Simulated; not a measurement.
# V_O in SnO2 (P4_2/mnm), charge +1, part 2 of 2

One charge state (+1) of a vacancy in SnO2 (P4_2/mnm), run in a cell of 72 host atoms with 1 O taken out.

Plane-wave PAW DFT, r2SCAN; relaxation and single points of a defect supercell at fixed charge in a uniform background.

So far: Starting point; Relaxing the atoms, r2SCAN.

### Step 3. Levels and charges at this geometry

Level of this step: plane-wave PAW DFT, r2SCAN; single point of a charged defect supercell on the structure relaxed with r2SCAN; PAW set soft_1.

Defect states can disperse in a cell of this size, so the energy is taken again at a 2×2×2 shifted mesh, on the relaxed structure. This run also reports how far each state near the gap is spread, and the spin density at the nuclei.

The sampling is now a 2×2×2 shifted mesh.

qp1_M1.point/input.yaml

```yaml
crystal:
  checkpoint: "../qp1_M1.relax.run"
  host: checkpoint
total_charge: 1
basis:
  ecutwfc: 500
  xc_grid: 2
hamiltonian:
  xc: r2scan
  pseudopotentials: { kind: paw, paw: { folder: soft_1 } }
kpoints:
  mp_grid: { grid: [2, 2, 2], shift: [0.5, 0.5, 0.5] }
magnetization:
  spin_polarized: true
  initial_magnetization: 1
  spin_locking: { lock_magnetization: hard }
scf:
  occupations: { method: fermi_dirac, width: 0.01 }
  max_iter: 60
output:
  forces: true
  eigenvalues: true
  charged_corrections:
    epsilon: [4.6, 4.6, 4.91]
    static_epsilon: [13.48, 13.48, 10.42]
    defect_position: [0.402971, 0.597029, 0.5]
  eigenstates: { localisation: true }
  populations: true
  efg: {}
checkpoint:
  read: "../qp1_M1.relax.run"
  write: "../qp1_M1.point.run"
  compress: false
  write_wavefunctions: false
  write_every: 100000
```

The run is started by

```sh
dft run input.yaml --threads 8 --pin off --max-ram 15073MiB --backend cpu --events-out ev --progress --plain --runs-dir out
```

Numbers of over 12 decimals in the logs are rounded to 6 here.

What it wrote:

```text
[...]
crystal.checkpoint: the structure is that of <dir>, a `relax` run, at its step 4: its result, under r2scan at a charge of 1 e; 71 atoms read, 0 with a starting moment; crystal.structure_sha256 for this input is
Sn: output.efg is read without spin–orbit coupling, which moves field gradients at and beside such atoms by some per cent and up to a factor of two; PAW files take it under magnetization.noncollinear and magnetization.spin_orbit
[...]
Crystal: 71 atoms, lattice volume = 830.875 Å³
Basis set: ecut = 500 eV, 21079 PW (Γ), exchange–correlation on 144×144×144 points (8 copies of the dense FFT grid, shifted against one another)
Bands: 380, of which v1, the nominal top of the filled ones, is band 309 counted from 1 (308 counted from 0)
Symmetry: 1 space group operations
[...]
k-points: 4 of 8 (time reversal used)
[...]
Stability of the state it starts from, as read at its close in the collinear treatment: not read, because the mixer in use, unlike msr1, does not test its closes by its own steps (another_mixer); its run was given moments
Starting moments: Σ|m| = 1 μB on 71 of 71 sites; this step starts from the density that it was given
[...]
SCF iter   6: F=-171670.272780 eV  HF=-171670.272780 eV  |F-HF|=5.48e-8  |Δ(HF+E_count)|=   1.27e-7  Δρ=1.94e-6 (↑1.94e-6 ↓1.94e-6)  dr2=8.30e-8  dr2_τ=1.20e-9  dr2_m=3.54e-10  M=1.000 μB ∫|m|=1.097 μB  ethr=1.62e-11  ⟨swp⟩=8.1  Hψ=11350  notcnv=0
SCF 1 converged in 6 iterations: F = -171670.272780 eV  dr2 = 8.30e-8
[...]
this state was not tested for a lower state beside it, because the mixer in use, unlike msr1, does not test its closes by its own steps (another_mixer; see scf.mixing.algorithm and scf.lower_state_search)
SCF converged after 6 iterations
Magnetization: 1.0000 μB (309.0000 up, 308.0000 down)
Absolute magnetization: 1.1057 μB (∫|ρ↑−ρ↓|, with the PAW one-centre terms)
[...]
Per-site moments (μB) at R_I (Å): [(0.00127144, 0.832869), (0.000194787, 0.832477), (0.00141423, 0.832869), [... 68 left out ...]
Free energy (F): -171670.272780 eV
[...]
Internal energy: -171670.272780 eV  (E = F + TS)
E sigma→0 (E₀):  -171670.272780 eV
Fermi energy:    11.306777 (↑ 11.926427, ↓ 10.559652) eV
[...]
--- Forces (eV/Å), atoms counted from 1 ---
  atom   1  Sn     0.00274020     0.00009020    -0.00167092
  atom   2  Sn    -0.00018074    -0.00080604     0.00063856
  [... 22 atoms left out ...]
  atom  25  Sn    -0.01377177     0.01896880    -0.00151568
  [... 2 atoms left out ...]
  atom  28  O      0.01047292     0.00114392     0.00922209
  atom  29  O     -0.00698483    -0.00850193     0.00655187
  [... 4 atoms left out ...]
  atom  34  O      0.00564648     0.00918860    -0.00487361
  atom  35  O     -0.00117876    -0.01448372    -0.00780998
  [... 8 atoms left out ...]
  atom  44  O      0.02291007    -0.02288896    -0.00049127
  [... 16 atoms left out ...]
  atom  61  Sn     0.00320949     0.00297406     0.01351329
  [... 2 atoms left out ...]
  atom  64  O      0.01563621     0.01593449     0.00158068
  [... 2 atoms left out ...]
  atom  67  Sn    -0.00327434    -0.00441505    -0.01613037
  [... 2 atoms left out ...]
  atom  70  O     -0.00009356     0.00971989     0.00226831
  [... 1 atom left out ...]
  max |Σ_I F_I| component: 8.29e-4 eV/Å
--- PAW observables at the nuclei: V_zz in 10²¹ V/m², potentials from the cell's mean, atoms counted from 1 ---
  [... 48 lines on atoms farther from the defect left out ...]
  atom  25  Sn V_zz =    -9.114940   η = 0.8800   by run symmetry: allowed
            electrostatic potential = -8175.583820 V   contact ρ = 1310764.916964 e/Å³   contact ρ_s (e/Å³): all electrons +4.990114, valence +4.834556
  [... 4 lines on atoms farther from the defect left out ...]
  atom  28  O  V_zz =    -9.650273   η = 0.2641   by run symmetry: allowed
[...]
atom  29  O  V_zz =    -9.655844   η = 0.2658   by run symmetry: allowed
[...]
atom  34  O  V_zz =    -9.651288   η = 0.2664   by run symmetry: allowed
[...]
atom  35  O  V_zz =    -9.653001   η = 0.2637   by run symmetry: allowed
[...]
atom  44  O  V_zz =   -11.586432   η = 0.1938   by run symmetry: allowed
[...]
atom  61  Sn V_zz =   +12.173732   η = 0.0433   by run symmetry: allowed
[...]
atom  64  O  V_zz =   -10.199380   η = 0.3426   by run symmetry: allowed
[...]
atom  67  Sn V_zz =   +12.173624   η = 0.0443   by run symmetry: allowed
[...]
atom  70  O  V_zz =   -10.192667   η = 0.3429   by run symmetry: allowed
[...]
F Makov-Payne    = n/a  (the rows are of the electrons' constant alone; dft place-levels tells what screens the charge)
[...]
--- Band table (eV; the first three rows and the last of 8) ---
[...]
[... further k-points left out ...]
--- Löwdin populations: 71 sites ---
  site symbol       q [e]    m [muB]
     0     Sn     12.1112     0.0038
     1     Sn     12.1075     0.0008
  [... 22 atoms left out ...]
    24     Sn     12.2641     0.1360
  [... 2 atoms left out ...]
    27      O      6.8541     0.0296
    28      O      6.8540     0.0296
  [... 4 atoms left out ...]
    33      O      6.8539     0.0296
    34      O      6.8541     0.0295
  [... 8 atoms left out ...]
    43      O      6.8443     0.0748
  [... 16 atoms left out ...]
    60     Sn     12.2785     0.1724
  [... 2 atoms left out ...]
    63      O      6.8595     0.0302
  [... 2 atoms left out ...]
    66     Sn     12.2784     0.1723
  [... 2 atoms left out ...]
    69      O      6.8595     0.0302
  [... 1 atom left out ...]
  spilling = 0.005124 (of n_electrons = 617.000000)
```

It took 2.8 min on 8 threads of Arm Neoverse V2, shared host; peak memory 13 GiB; 20 min of CPU time.

Under r2SCAN at a 2×2×2 shifted mesh the largest force component on this structure is 0.02 eV/Å.

States next to the filling edge at the first k-point, on the run's own zero (eigenstates.tsv). The participation number counts the atoms that a state is spread over, of 71; bands count from 0.

```
spin  band  energy (eV)  occupation  participation  largest share on  share
down   302        8.882        1.00           35.4               O46   0.05
down   303        8.937        1.00           31.4               O71   0.06
down   304        8.992        1.00           28.2               O41   0.08
down   305        8.997        1.00           30.4                O5   0.08
down   306        9.012        1.00           32.9               O15   0.06
down   307        9.333        1.00           44.8                O3   0.03
down   308       11.788        0.00           16.2              Sn61   0.13
down   309       13.296        0.00           58.7              Sn61   0.04
down   310       13.834        0.00           17.7              Sn25   0.19
down   311       14.111        0.00           19.1              Sn61   0.14
down   312       14.829        0.00           57.3              Sn67   0.04
  up   303        8.930        1.00           31.3               O71   0.06
  up   304        8.983        1.00           27.5               O41   0.09
  up   305        8.986        1.00           28.5                O5   0.08
  up   306        9.002        1.00           32.7               O15   0.06
  up   307        9.323        1.00           44.4               O68   0.03
  up   308       10.832        1.00           13.1              Sn61   0.15
  up   309       13.126        0.00           64.3              Sn61   0.03
  up   310       13.629        0.00           14.4              Sn25   0.22
  up   311       13.836        0.00           14.4              Sn61   0.17
  up   312       14.728        0.00           61.7              Sn67   0.03
  up   313       14.870        0.00           55.4               Sn2   0.05
```

Under r2SCAN at the first k-point of a 2×2×2 shifted mesh, the highest filled state is spin up, spread over 13 of 71 atoms, and the lowest empty one, 0.96 eV above it, is spin down, spread over 16 of 71 atoms.

Löwdin populations of the atoms near the centre, and their excess over far atoms of the same element, which can also hold differences between inequivalent host sites (the log counts sites from 0):

```
atom  distance from the centre (Å)  electrons  excess
Sn61                          2.07     12.279   0.170
Sn25                          2.07     12.264   0.155
Sn67                          2.08     12.278   0.170
 O44                          2.53      6.844  -0.025
 O29                          2.79      6.854  -0.015
 O35                          2.79      6.854  -0.015
 O28                          2.79      6.854  -0.015
 O34                          2.79      6.854  -0.015
```

The largest moments in the atoms' spheres: O44 0.07, O64 0.03, O70 0.03, O12 0.03, O18 0.03, O34 0.03 μB.

Contact couplings A = (2/3) μ0 ge μB gN μN ρs / (2S h), for each element's most abundant magnetic isotope:

```
atom  isotope  distance from the centre (Å)  contact spin density (e/Å³)  A (MHz)
Sn61    119Sn                          2.07                         8.02  -1991.3
Sn67    119Sn                          2.08                         8.01  -1988.8
Sn25    119Sn                          2.07                         4.99  -1239.4
Sn42    119Sn                          4.60                         1.39   -344.1
Sn13    119Sn                          4.76                        0.613   -152.3
Sn54    119Sn                          4.75                        0.613   -152.3
 Sn1    119Sn                          4.75                        0.611   -151.9
Sn66    119Sn                          4.75                        0.611   -151.8
Sn55    119Sn                          4.90                        0.529   -131.3
Sn30    119Sn                          3.74                        0.375    -93.1
```

From the caveats of place-levels on the r2SCAN run of this state at a 2×2×2 shifted mesh, each cut to its opening words:

- charge +1 (1 μB): its displacements don't fall off away from the defect: farther atoms stand 0.017 Å off the host's places
- charge +1 (1 μB): flagged: stability check not made

### Step 4. Summary of results

- charge: +1
- total moment: 1.00 μB, locked in the input
- energy gained in the first finished relaxation of this state as set up: 2.40 eV, from the randomly displaced start
- largest displacement from the ideal sites: 0.10 Å
- atoms nearest to the centre: Sn 2.07, Sn 2.07, Sn 2.08, O 2.53, O 2.79, O 2.79, O 2.79, O 2.79, O 2.82, O 2.82, O 2.83, O 2.83 Å
- correction by place-levels, image charge and alignment (r2SCAN): 0.06 eV
- highest filled state at the first k-point: spin up, spread over 13 of 71 atoms
- lowest empty state at the first k-point: 0.96 eV above it, spin down, spread over 16 of 71 atoms
- largest contact hyperfine coupling: -1991 MHz (119Sn, Sn61)

What this shows: At charge +1 the cell relaxes by 2.40 eV from its start (a figure that depends in part on that start) in its first finished relaxation; after the last one (r2SCAN) atoms stand up to 0.10 Å from the ideal sites; at the first k-point the highest filled state is spread over 13 of 71 atoms and the lowest empty one lies 0.96 eV above it. place-levels (r2SCAN) holds charge +1 at 1 μB, and puts (+2/+1) at 1.41 eV and (+1/0) at 1.49 eV above the valence top, with a gap of 2.34 eV. The energy fell by 2.403 eV from the randomly displaced start; against the sites as typed, O34 ends farthest off, by 0.10 Å, once the mean shift is taken out. Against a neutral run at the same places, place-levels reads the difference in charge as narrow (1.59 Å where it is widest against the cell, wide from 1.64 Å); the carrier so read can be that of either run. What this leaves open: r2SCAN makes the gap too small and tends to spread out bound carriers; spin–orbit coupling, which can matter with heavy atoms, is left out.

[Logs are printed without paths, hosts, clocks, repeated set-up lines and the standing remarks that a program may print on its own settings, such as how far it seeks lower states.]

[Hosts, paths, dates, database ids (printed as entryN), source tags and the programs' standing remarks are cut or masked in the printed files.]

[A defect's name tells the site on which it was built; relaxed atoms can leave that site.]

[For some hosts the program warned that the k-mesh of the response run may be too coarse for force constants and the static dielectric constant; such warnings are not shown here.]
